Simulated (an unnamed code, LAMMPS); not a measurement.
# Glassy 74SiO2-21Na2O-5TiO2 (mol %) (117 atoms): a short ab initio trajectory

Wanted: a short trajectory of glassy 74SiO2-21Na2O-5TiO2 (mol %) (117 atoms) with its pair distributions.

Program: the unnamed code. Level of theory: Kohn-Sham DFT, PBEsol, PAW (set soft_2), plane waves. Results are calculated unless marked as measured.

### 1. The starting structure

The cell holds 117 atoms: 29 Si, 16 Na, 2 Ti and 70 O. Its edges and angles: a = 11.716 Å, b = 11.716 Å, c = 11.716 Å, α = 90.0°, β = 90.0°, γ = 90.0°. 117 atoms (29 Si, 16 Na, 2 Ti, 70 O) placed at random at 2.42 g/cm³, melted at 4000 K for 10 ps at fixed volume with the Morse and Coulomb pair potential with partial charges (Pedone, Malavasi, Menziani, Cormack and Segre, J. Phys. Chem. B 110, 11780 (2006)). Quenched from 4000 K to 300 K at 8 K/ps and fixed volume, held 10 ps at zero pressure, then minimised at fixed cell.

What the set-up can't give: The quench rate of 8 K/ps far exceeds what a furnace or splat quench reaches, so expect more defects and frozen-in strain than in a real sample. The starting topology of bonds comes from the classical model. The Brillouin zone is sampled at Γ only, in a cell whose shortest periodic width is 12 Å.

### 2. The classical run that made the cell

A classical potential makes the cell.

This step: classical MD, Morse and Coulomb pair potential with partial charges (Pedone, Malavasi, Menziani, Cormack and Segre, J. Phys. Chem. B 110, 11780 (2006)) (LAMMPS 22 Jul 2025 - Update 4).

Contents of in.lmp:

```
# melt-quench of Si29Na16Ti2O70
units metal
atom_style charge
boundary p p p
region box block 0 11.8106 0 11.8106 0 11.8106
create_box 4 box
mass 1 28.0850   # Si
mass 2 22.9898   # Na
mass 3 47.8670   # Ti
mass 4 15.9990   # O
create_atoms 1 random 29 735690 NULL overlap 1.5 maxtry 2000
create_atoms 2 random 16 735697 NULL overlap 1.5 maxtry 2000
create_atoms 3 random 2 735704 NULL overlap 1.5 maxtry 2000
create_atoms 4 random 70 735711 NULL overlap 1.5 maxtry 2000
pair_style hybrid/overlay pedone 5.5 coul/long 8.0
pair_coeff * * coul/long
pair_coeff 1 4 pedone 0.340554 2.006700 2.100000 1   # Si-O
pair_coeff 2 4 pedone 0.023363 1.763867 3.006315 5   # Na-O
pair_coeff 3 4 pedone 0.024235 2.254703 2.708943 1   # Ti-O
pair_coeff 4 4 pedone 0.042395 1.379316 3.618701 22   # O-O
set type 1 charge 2.4
set type 2 charge 0.6
set type 3 charge 2.4
set type 4 charge -1.2
kspace_style pppm 1.0e-4
neigh_modify delay 0 every 1 check yes
thermo_style custom step time temp pe press density
thermo_modify norm yes
timestep 0.002
thermo 100
min_style cg
minimize 1e-4 1e-4 200 2000
reset_timestep 0
velocity all create 4000 735691 mom yes dist gaussian
# [... 14 lines left out ...]
thermo 1666
fix md all npt temp 300 300 0.2 iso 0 0 2
run 5000 post no
unfix md
thermo 100
min_style cg
minimize 0 1e-3 2000 20000
write_dump all custom glass.dump id type xs ys zs modify sort id
```

Launch:

```console
$ lmp -in in.lmp -log none -nocite
```

Numbers of over 12 decimals in the logs are rounded to 6 here.

Log:

```text
LAMMPS (22 Jul 2025 - Update 4)
Created orthogonal box = (0 0 0) to (11.8106 11.8106 11.8106)
Created 29 atoms
Created 16 atoms
Created 2 atoms
Created 70 atoms
PPPM initialization ...
  G vector (1/distance) = 0.37493179
  grid = 12 12 12
  estimated relative force accuracy = 8.0240201e-05
   Step          Time           Temp          PotEng         Press         Density
         0   0              0             -3.0124704      462269.4       2.4169973
        84   0.168          0             -14.63259      -8512.5344      2.4169973
Minimization stats:
  Stopping criterion = energy tolerance
  Energy initial, next-to-last, final =
     -3.01247044721865  -14.6311941177629  -14.6325899501944
  Force two-norm initial, final = 316.33377 2.5230049
  Iterations, force evaluations = 84 97
   Step          Time           Temp          PotEng         Press         Density
         0   0              4000          -14.63259       30372.8        2.4169973
       500   1              2024.3763     -14.442181      31496.512      2.4169973
      1000   2              2089.9607     -14.469062     -4842.783       2.4169973
[... 3 lines left out ...]
      2499   4.998          4410.613      -14.067992      23428.185      2.4169973
      3332   6.664          3738.528      -14.116426      43377.857      2.4169973
      4165   8.33           3908.1175     -14.194819      20003.186      2.4169973
      4998   9.996          4003.3647     -14.09117       35059.816      2.4169973
      5831   11.662         3942.3853     -14.191936      18518.722      2.4169973
[... 1 line left out ...]
   Step          Time           Temp          PotEng         Press         Density
[... 12 lines left out ...]
   Step          Time           Temp          PotEng         Press         Density
[... 3 lines left out ...]
    241570   483.14         345.14276     -14.773144      145.8549       2.5024309
    242250   484.5          322.39944     -14.771537     -30.746206      2.4761428
   Step          Time           Temp          PotEng         Press         Density
    242250   484.5          322.39944     -14.771539     -32.325389      2.4761428
    242275   484.55         322.39944     -14.810662     -2497.1457      2.4761428
Minimization stats:
  Stopping criterion = linesearch alpha is zero
  Energy initial, next-to-last, final =
     -14.7715393624604  -14.8106622738384  -14.8106622738384
  Force two-norm initial, final = 14.251908 0.38708265
  Iterations, force evaluations = 25 81
```

### 3. Dynamics at 300 K

Without a thermostat the total energy must stay constant, which tests forces and time step. The time step is 1.0 fs.

Contents of input.yaml:

```yaml
crystal:
  lattice:
    - [11.7158, 0.0, 0.0]
    - [0.0, 11.7158, 0.0]
    - [0.0, 0.0, 11.7158]
  atoms:
    - { symbol: Si, position: [0.53512, 0.63854, 0.24656] }
    - { symbol: Si, position: [0.85355, 0.83377, 0.57622] }
    - { symbol: Si, position: [0.13062, 0.58238, 0.98603] }
    - { symbol: Si, position: [0.63767, 0.22234, 0.0691] }
    - { symbol: Si, position: [0.62562, 0.46627, 0.81725] }
    - { symbol: Si, position: [0.93215, 0.25847, 0.17426] }
    - { symbol: Si, position: [0.83562, 0.91364, 0.2337] }
    - { symbol: Si, position: [0.76618, 0.69477, 0.37012] }
    - { symbol: Si, position: [0.93263, 0.49634, 0.3093] }
    - { symbol: Si, position: [0.87384, 0.48381, 0.74809] }
    - { symbol: Si, position: [0.00011, 0.35471, 0.93756] }
    - { symbol: Si, position: [0.34094, 0.53567, 0.40596] }
    - { symbol: Si, position: [0.73551, 0.86096, 0.98389] }
    - { symbol: Si, position: [0.26376, 0.65869, 0.62335] }
    - { symbol: Si, position: [0.21142, 0.8901, 0.31542] }
    - { symbol: Si, position: [0.38972, 0.31776, 0.00464] }
    - { symbol: Si, position: [0.06352, 0.04166, 0.17766] }
    - { symbol: Si, position: [0.15068, 0.63653, 0.24323] }
    - { symbol: Si, position: [0.47564, 0.79374, 0.04382] }
    - { symbol: Si, position: [0.10614, 0.87405, 0.55408] }
    - { symbol: Si, position: [0.43247, 0.96298, 0.42782] }
    - { symbol: Si, position: [0.94046, 0.34884, 0.51931] }
    - { symbol: Si, position: [0.63662, 0.07835, 0.29031] }
    - { symbol: Si, position: [0.61858, 0.21399, 0.72099] }
    - { symbol: Si, position: [0.20413, 0.20622, 0.83532] }
    - { symbol: Si, position: [0.67805, 0.28722, 0.46223] }
    - { symbol: Si, position: [0.04007, 0.01307, 0.90393] }
    - { symbol: Si, position: [0.78602, 0.09927, 0.87752] }
    - { symbol: Si, position: [0.68999, 0.48243, 0.08399] }
    - { symbol: Na, position: [0.3541, 0.04422, 0.67306] }
    - { symbol: Na, position: [0.17841, 0.1299, 0.53855] }
    - { symbol: Na, position: [0.8842, 0.10164, 0.41349] }
    - { symbol: Na, position: [0.49088, 0.36969, 0.27536] }
    - { symbol: Na, position: [0.63825, 0.99151, 0.613] }
    - { symbol: Na, position: [0.45696, 0.06136, 0.91623] }
    - { symbol: Na, position: [0.38542, 0.04716, 0.16344] }
    - { symbol: Na, position: [0.90891, 0.68609, 0.10553] }
    - { symbol: Na, position: [0.62449, 0.54652, 0.54776] }
    - { symbol: Na, position: [0.24306, 0.82536, 0.90043] }
    - { symbol: Na, position: [0.9428, 0.1, 0.65306] }
    - { symbol: Na, position: [0.5082, 0.74232, 0.63812] }
    - { symbol: Na, position: [0.39401, 0.25197, 0.55295] }
    - { symbol: Na, position: [0.2184, 0.32298, 0.27754] }
    - { symbol: Na, position: [0.00733, 0.60504, 0.56106] }
    - { symbol: Na, position: [0.18851, 0.37131, 0.59745] }
    - { symbol: Ti, position: [0.93671, 0.74683, 0.8388] }
    - { symbol: Ti, position: [0.38679, 0.5816, 0.86253] }
    - { symbol: O, position: [0.59334, 0.5513, 0.15616] }
    - { symbol: O, position: [0.435, 0.6946, 0.95828] }
    - { symbol: O, position: [0.82714, 0.57255, 0.35755] }
    - { symbol: O, position: [0.98521, 0.4469, 0.43305] }
    - { symbol: O, position: [0.7369, 0.49926, 0.73799] }
    - { symbol: O, position: [0.96102, 0.96907, 0.24008] }
    - { symbol: O, position: [0.60626, 0.33317, 0.78686] }
    - { symbol: O, position: [0.60635, 0.12756, 0.16468] }
    - { symbol: O, position: [0.17773, 0.61416, 0.11235] }
    - { symbol: O, position: [0.6293, 0.24543, 0.5872] }
    - { symbol: O, position: [0.0213, 0.2452, 0.52882] }
    - { symbol: O, position: [0.02196, 0.58911, 0.26044] }
    - { symbol: O, position: [0.36178, 0.0681, 0.478] }
    - { symbol: O, position: [0.49225, 0.89678, 0.52731] }
    - { symbol: O, position: [0.93467, 0.37699, 0.2424] }
    - { symbol: O, position: [0.15481, 0.07695, 0.86195] }
    - { symbol: O, position: [0.80766, 0.53234, 0.11394] }
    - { symbol: O, position: [0.65337, 0.18235, 0.37769] }
    - { symbol: O, position: [0.77729, 0.74018, 0.50172] }
    - { symbol: O, position: [0.48074, 0.7395, 0.17122] }
    - { symbol: O, position: [0.34234, 0.67599, 0.7325] }
    - { symbol: O, position: [0.04761, 0.17544, 0.20584] }
    - { symbol: O, position: [0.03868, 0.67772, 0.9497] }
    - { symbol: O, position: [0.95014, 0.28257, 0.04067] }
    - { symbol: O, position: [0.66098, 0.48652, 0.94752] }
    - { symbol: O, position: [0.30021, 0.23826, 0.93082] }
    - { symbol: O, position: [0.73697, 0.98562, 0.29258] }
    - { symbol: O, position: [0.19778, 0.77788, 0.59387] }
    - { symbol: O, position: [0.9169, 0.4177, 0.63645] }
    - { symbol: O, position: [0.7243, 0.17378, 0.97501] }
    - { symbol: O, position: [0.04967, 0.01825, 0.04387] }
    [... 33 atom lines left out ...]
    - { symbol: O, position: [0.09202, 0.97575, 0.63513] }
    - { symbol: O, position: [0.67266, 0.34652, 0.11451] }
    - { symbol: O, position: [0.23384, 0.58127, 0.9013] }
    - { symbol: O, position: [0.25189, 0.22034, 0.71247] }
    - { symbol: O, position: [0.44384, 0.57239, 0.32186] }
    - { symbol: O, position: [0.83242, 0.18081, 0.20632] }
kpoints:
  mp_grid: { grid: [1, 1, 1] }
hamiltonian:
  xc: pbesol
scf:
  occupations: { method: fermi_dirac, width: 0.025 }
output:
  forces: true
md:
  timestep: 1.0
  n_steps: 124
  ensemble: nve
  temperature: 300
  initial_velocities: maxwell_boltzmann
  seed: 8769
```

Launch:

```console
$ dft run input.yaml --threads 4 --pin off --max-ram 8192MiB --backend cpu --events-out ev --progress --plain --runs-dir out
```

Log:

```text
Warning: md: disabling space-group detection — thermal motion breaks the input geometry's symmetry, so no spatial operation reduces the k-mesh or symmetrises the density; time reversal is kept, so that k and −k are solved as one point where they differ and the mesh holds both, and exact exchange and, on two spinor components, a DFT+U term hold to it where the run has them: [...]
Engine: dft, aarch64-unknown-linux-gnu
Pseudopotentials: kind: paw
Pseudopotential: Si, paw, valence charge 4, recommended cutoff 420 eV (normal), Si.paw
Pseudopotential: Na, paw, valence charge 9, recommended cutoff 420 eV (normal), Na.paw
Pseudopotential: Ti, paw, valence charge 12, recommended cutoff 420 eV (normal), Ti.paw
Pseudopotential: O, paw, valence charge 6, recommended cutoff 420 eV (normal), O.paw
Functional definition: PBEsol
  exchange = pbesol_x
  correlation = pbesol_c
Crystal: 117 atoms, lattice volume = 1608.110 Å³
Basis set: ecut = 420 eV, 31439 PW (Γ), exchange–correlation on 160×160×160 points (8 copies of the dense FFT grid, shifted against one another)
Bands: 469, of which v1, the nominal top of the filled ones, is band 352 counted from 1 (351 counted from 0)
Symmetry: 1 space group operations
k-points: 1
Non-local potential: Si, projectors of the file, l = 0: 2, l = 1: 2, l = 2: 2
Non-local potential: Na, projectors of the file, l = 0: 3, l = 1: 2, l = 2: 1
Non-local potential: Ti, projectors of the file, l = 0: 3, l = 1: 2, l = 2: 3, l = 3: 1
Non-local potential: O, projectors of the file, l = 0: 2, l = 1: 2, l = 2: 1
PAW form: soft (Blöchl's): semilocal exchange-correlation on the pseudo side does not see the compensation charge
PAW frozen core: Si, regenerated for the run's functional, and the local potential with it (the file was generated under x = pbe(κ = 0.804, μ = 0.219515), c = pbe(β = 0.066725))
PAW frozen core: Na, regenerated for the run's functional, and the local potential with it (the file was generated under x = pbe(κ = 0.804, μ = 0.219515), c = pbe(β = 0.066725))
PAW frozen core: Ti, regenerated for the run's functional, and the local potential with it (the file was generated under x = pbe(κ = 0.804, μ = 0.219515), c = pbe(β = 0.066725))
PAW frozen core: O, regenerated for the run's functional, and the local potential with it (the file was generated under x = pbe(κ = 0.804, μ = 0.219515), c = pbe(β = 0.066725))
PAW one-centre angular grid: Si, 110 points (default); XC on 64 Gauss nodes
PAW one-centre angular grid: Na, 110 points (default); XC on 64 Gauss nodes
PAW one-centre angular grid: Ti, 590 points (default); XC on 64 Gauss nodes
PAW one-centre angular grid: O, 110 points (default); XC on 64 Gauss nodes
Initial density: superposition of atomic densities (neutral atoms: chi_scale 0, normalization atom), corrected by the library's trained network
Initial wavefunctions: pseudopotential atomic-orbital guess
Functional: x = pbesol(κ = 0.804, μ = 0.123457), c = pbesol(β = 0.046)
SCF iter   1: F=—  HF=-85966.226530 eV  |F-HF|=—  |Δ(HF+E_count)|=         —  Δρ=1.11e-2  dr2=1.55e0  ethr=1.77e-3  ⟨swp⟩=5.0  Hψ=1878  notcnv=0  defer=98
preconditioner: auto → Resta (q_TF=auto, 2.377 Å⁻¹)  ε∞=2.9  [insulator: Δε(μ)=2.603 eV  Ē_g=17.344 eV  σ=0.025 eV  W_gap=1.00  n_scr=364 (ndim 8)  ℏωp=23.7 eV  f_vac=0.178  D(μ)=0.00/eV (n_scr^D=0)  ε∞_Penn≈2.9]
SCF iter   2: F=—  HF=-85965.819852 eV  |F-HF|=—  |Δ(HF+E_count)|=   4.07e-1  Δρ=2.74e-3  dr2=1.17e-1  ethr=2.21e-4  ⟨swp⟩=2.0  Hψ=774  notcnv=0  defer=110
SCF iter   3: F=—  HF=-85965.807126 eV  |F-HF|=—  |Δ(HF+E_count)|=   1.27e-2  Δρ=1.25e-3  dr2=3.10e-2  ethr=1.66e-5  ⟨swp⟩=3.0  Hψ=725  notcnv=0  defer=110
SCF iter   4: F=—  HF=-85965.804706 eV  |F-HF|=—  |Δ(HF+E_count)|=   2.42e-3  Δρ=5.49e-4  dr2=6.22e-3  ethr=4.41e-6  ⟨swp⟩=2.0  Hψ=718  notcnv=0  defer=110
[...]
md step     5: t =     5.00 fs  T =   307.8 K  F+E_penalty+E_count = -85965.92224213 eV  E_kin = 4.615028 eV  conserved = -85961.30721382 eV  (5 SCF iters)
md step     7: t =     7.00 fs  T =   314.9 K  F+E_penalty+E_count = -85966.02833372 eV  E_kin = 4.721121 eV  conserved = -85961.30721309 eV  (3 SCF iters)
md step     9: t =     9.00 fs  T =   324.3 K  F+E_penalty+E_count = -85966.17119877 eV  E_kin = 4.863188 eV  conserved = -85961.30801049 eV  (4 SCF iters)
md step    11: t =    11.00 fs  T =   332.7 K  F+E_penalty+E_count = -85966.29716387 eV  E_kin = 4.987818 eV  conserved = -85961.30934599 eV  (4 SCF iters)
md step    13: t =    13.00 fs  T =   334.2 K  F+E_penalty+E_count = -85966.32177544 eV  E_kin = 5.011581 eV  conserved = -85961.31019475 eV  (4 SCF iters)
md step    15: t =    15.00 fs  T =   325.5 K  F+E_penalty+E_count = -85966.18972198 eV  E_kin = 4.879951 eV  conserved = -85961.30977074 eV  (4 SCF iters)
md step    17: t =    17.00 fs  T =   307.7 K  F+E_penalty+E_count = -85965.92209982 eV  E_kin = 4.613854 eV  conserved = -85961.30824621 eV  (3 SCF iters)
md step    19: t =    19.00 fs  T =   286.8 K  F+E_penalty+E_count = -85965.60671722 eV  E_kin = 4.300123 eV  conserved = -85961.30659458 eV  (3 SCF iters)
md step    21: t =    21.00 fs  T =   269.1 K  F+E_penalty+E_count = -85965.34130054 eV  E_kin = 4.035520 eV  conserved = -85961.30578031 eV  (4 SCF iters)
md step    23: t =    23.00 fs  T =   258.1 K  F+E_penalty+E_count = -85965.17574907 eV  E_kin = 3.869680 eV  conserved = -85961.30606867 eV  (4 SCF iters)
md step    25: t =    25.00 fs  T =   252.6 K  F+E_penalty+E_count = -85965.09519793 eV  E_kin = 3.788266 eV  conserved = -85961.30693220 eV  (4 SCF iters)
[...]
md step   117: t =   117.00 fs  T =   325.6 K  F+E_penalty+E_count = -85966.19055476 eV  E_kin = 4.882386 eV  conserved = -85961.30816908 eV  (4 SCF iters)
md step   119: t =   119.00 fs  T =   330.8 K  F+E_penalty+E_count = -85966.26912163 eV  E_kin = 4.960507 eV  conserved = -85961.30861414 eV  (4 SCF iters)
md step   121: t =   121.00 fs  T =   332.7 K  F+E_penalty+E_count = -85966.29726352 eV  E_kin = 4.988494 eV  conserved = -85961.30876947 eV  (5 SCF iters)
md step   123: t =   123.00 fs  T =   330.7 K  F+E_penalty+E_count = -85966.26763625 eV  E_kin = 4.959030 eV  conserved = -85961.30860662 eV  (4 SCF iters)
md step   124: t =   124.00 fs  T =   328.5 K  F+E_penalty+E_count = -85966.23457886 eV  E_kin = 4.926130 eV  conserved = -85961.30844914 eV  (9 SCF iters)
SCF converged after 9 iterations
Free energy (F): -85966.234579 eV
Harris-Foulkes:  -85966.234579 eV  (|F-HF|=3.52e-8)
Internal energy: -85966.234579 eV  (E = F + TS)
E sigma→0 (E₀):  -85966.234579 eV
Fermi energy:    4.699284 eV
--- Per-component energies (eV) ---
  E_band       = -6087.140960
  E_kinetic    = 16201.347664
  E_local      = -59552.040355  (includes V_loc(G=0)·N_el)
  E_nonlocal   = 5951.471345
  E_hartree    = 21954.655969
  E_xc         = -7545.008137
  E_vxc        = -9007.423100  (∫ρ·V_xc dr)
  E_paw        = -31282.907595  (= ΣΔE_a)
  E_vpaw       = -3589.984481  (= ΣTr[D̂ρ^β])
  E_aug_tail   = 0.176820  (compensation charges beyond the density's cutoff)
  E_ewald      = -31698.469572
  E_core_change = 4.539282  (= ΣΔE_core)
  E_smearing   = -0.000000  (= −TS)
  E_closure    = 0.000000  (closes the sum)
  Σ components = -85966.234579   (vs F -85966.234579, Δ=0.00e0)
--- Forces (eV/Å), atoms counted from 1 ---
  atom   1  Si    -1.31571646    -0.09777436     0.49115958
  atom   2  Si    -1.39473136     0.48379272    -1.20618126
  atom   3  Si     0.32642628     0.45151393    -0.57225329
  atom   4  Si    -1.42733412     0.71248959    -0.54254950
  atom   5  Si     1.61160831    -2.31223524    -0.09952017
  atom   6  Si     2.13520262     1.09582938    -0.02268417
  atom   7  Si     0.28320928     0.94203662    -1.60086032
  atom   8  Si    -0.50801384     0.25074282     1.88511432
  atom   9  Si    -0.43076096     0.64403649    -1.26667003
  atom  10  Si    -0.70740449    -0.42088502     0.81846504
  atom  11  Si    -0.98346921     0.60426478     1.39659536
  atom  12  Si     0.58410030    -1.24809680     0.62218152
  atom  13  Si    -0.30309011    -1.52281501     0.80531692
  atom  14  Si    -0.00743579    -0.88127696    -1.25792126
[...]
atom 116  O     -0.07445698     0.06666528    -0.09927546
  atom 117  O     -1.75749006    -0.81704325     0.21260936
  max |Σ_I F_I| component: 9.11e-5 eV/Å
--- MD trajectory: 124 steps, t = 0.0 → 124.0 fs ---
  final state: T = 328.5 K   F+E_penalty+E_count = -85966.23457886 eV   E_kin = 4.926130 eV
  conserved energy: peak-to-peak 4.471e-3 eV (3.821e-5 eV/atom) over 124.0 fs
```

Elapsed: 20 min, on 4 threads of Arm Neoverse V2, shared host; peak memory 2.5 GiB; 78 min of CPU time.

The program notes that it switched symmetry off.

Rows from the run:

```csv
time (fs),T (K),potential (meV/atom),conserved (meV/atom)
0.0,300,0.0,0.00
8.0,319,-2.5,0.00
17.0,308,-1.0,-0.01
25.0,253,6.1,0.01
33.0,243,7.3,0.01
41.0,299,0.2,-0.01
50.0,319,-2.5,0.00
58.0,319,-2.4,-0.01
66.0,282,2.3,0.01
74.0,307,-0.9,-0.01
83.0,308,-1.0,0.01
91.0,310,-1.4,-0.01
99.0,285,1.9,0.01
107.0,301,-0.1,0.00
116.0,322,-2.9,0.00
124.0,329,-3.7,-0.01
```

Mean square displacement from the first frame to the last: Si 0.028 Å², Na 0.17 Å², Ti 0.011 Å², O 0.063 Å².

(Part 1 of 3 ends here.)

[Logs are printed without paths, hosts, clocks, repeated set-up lines and the standing remarks that a program may print on its own settings, such as how far it seeks lower states.]

[Hosts, paths, dates, database ids (printed as entryN), source tags and the programs' standing remarks are cut or masked in the printed files.]
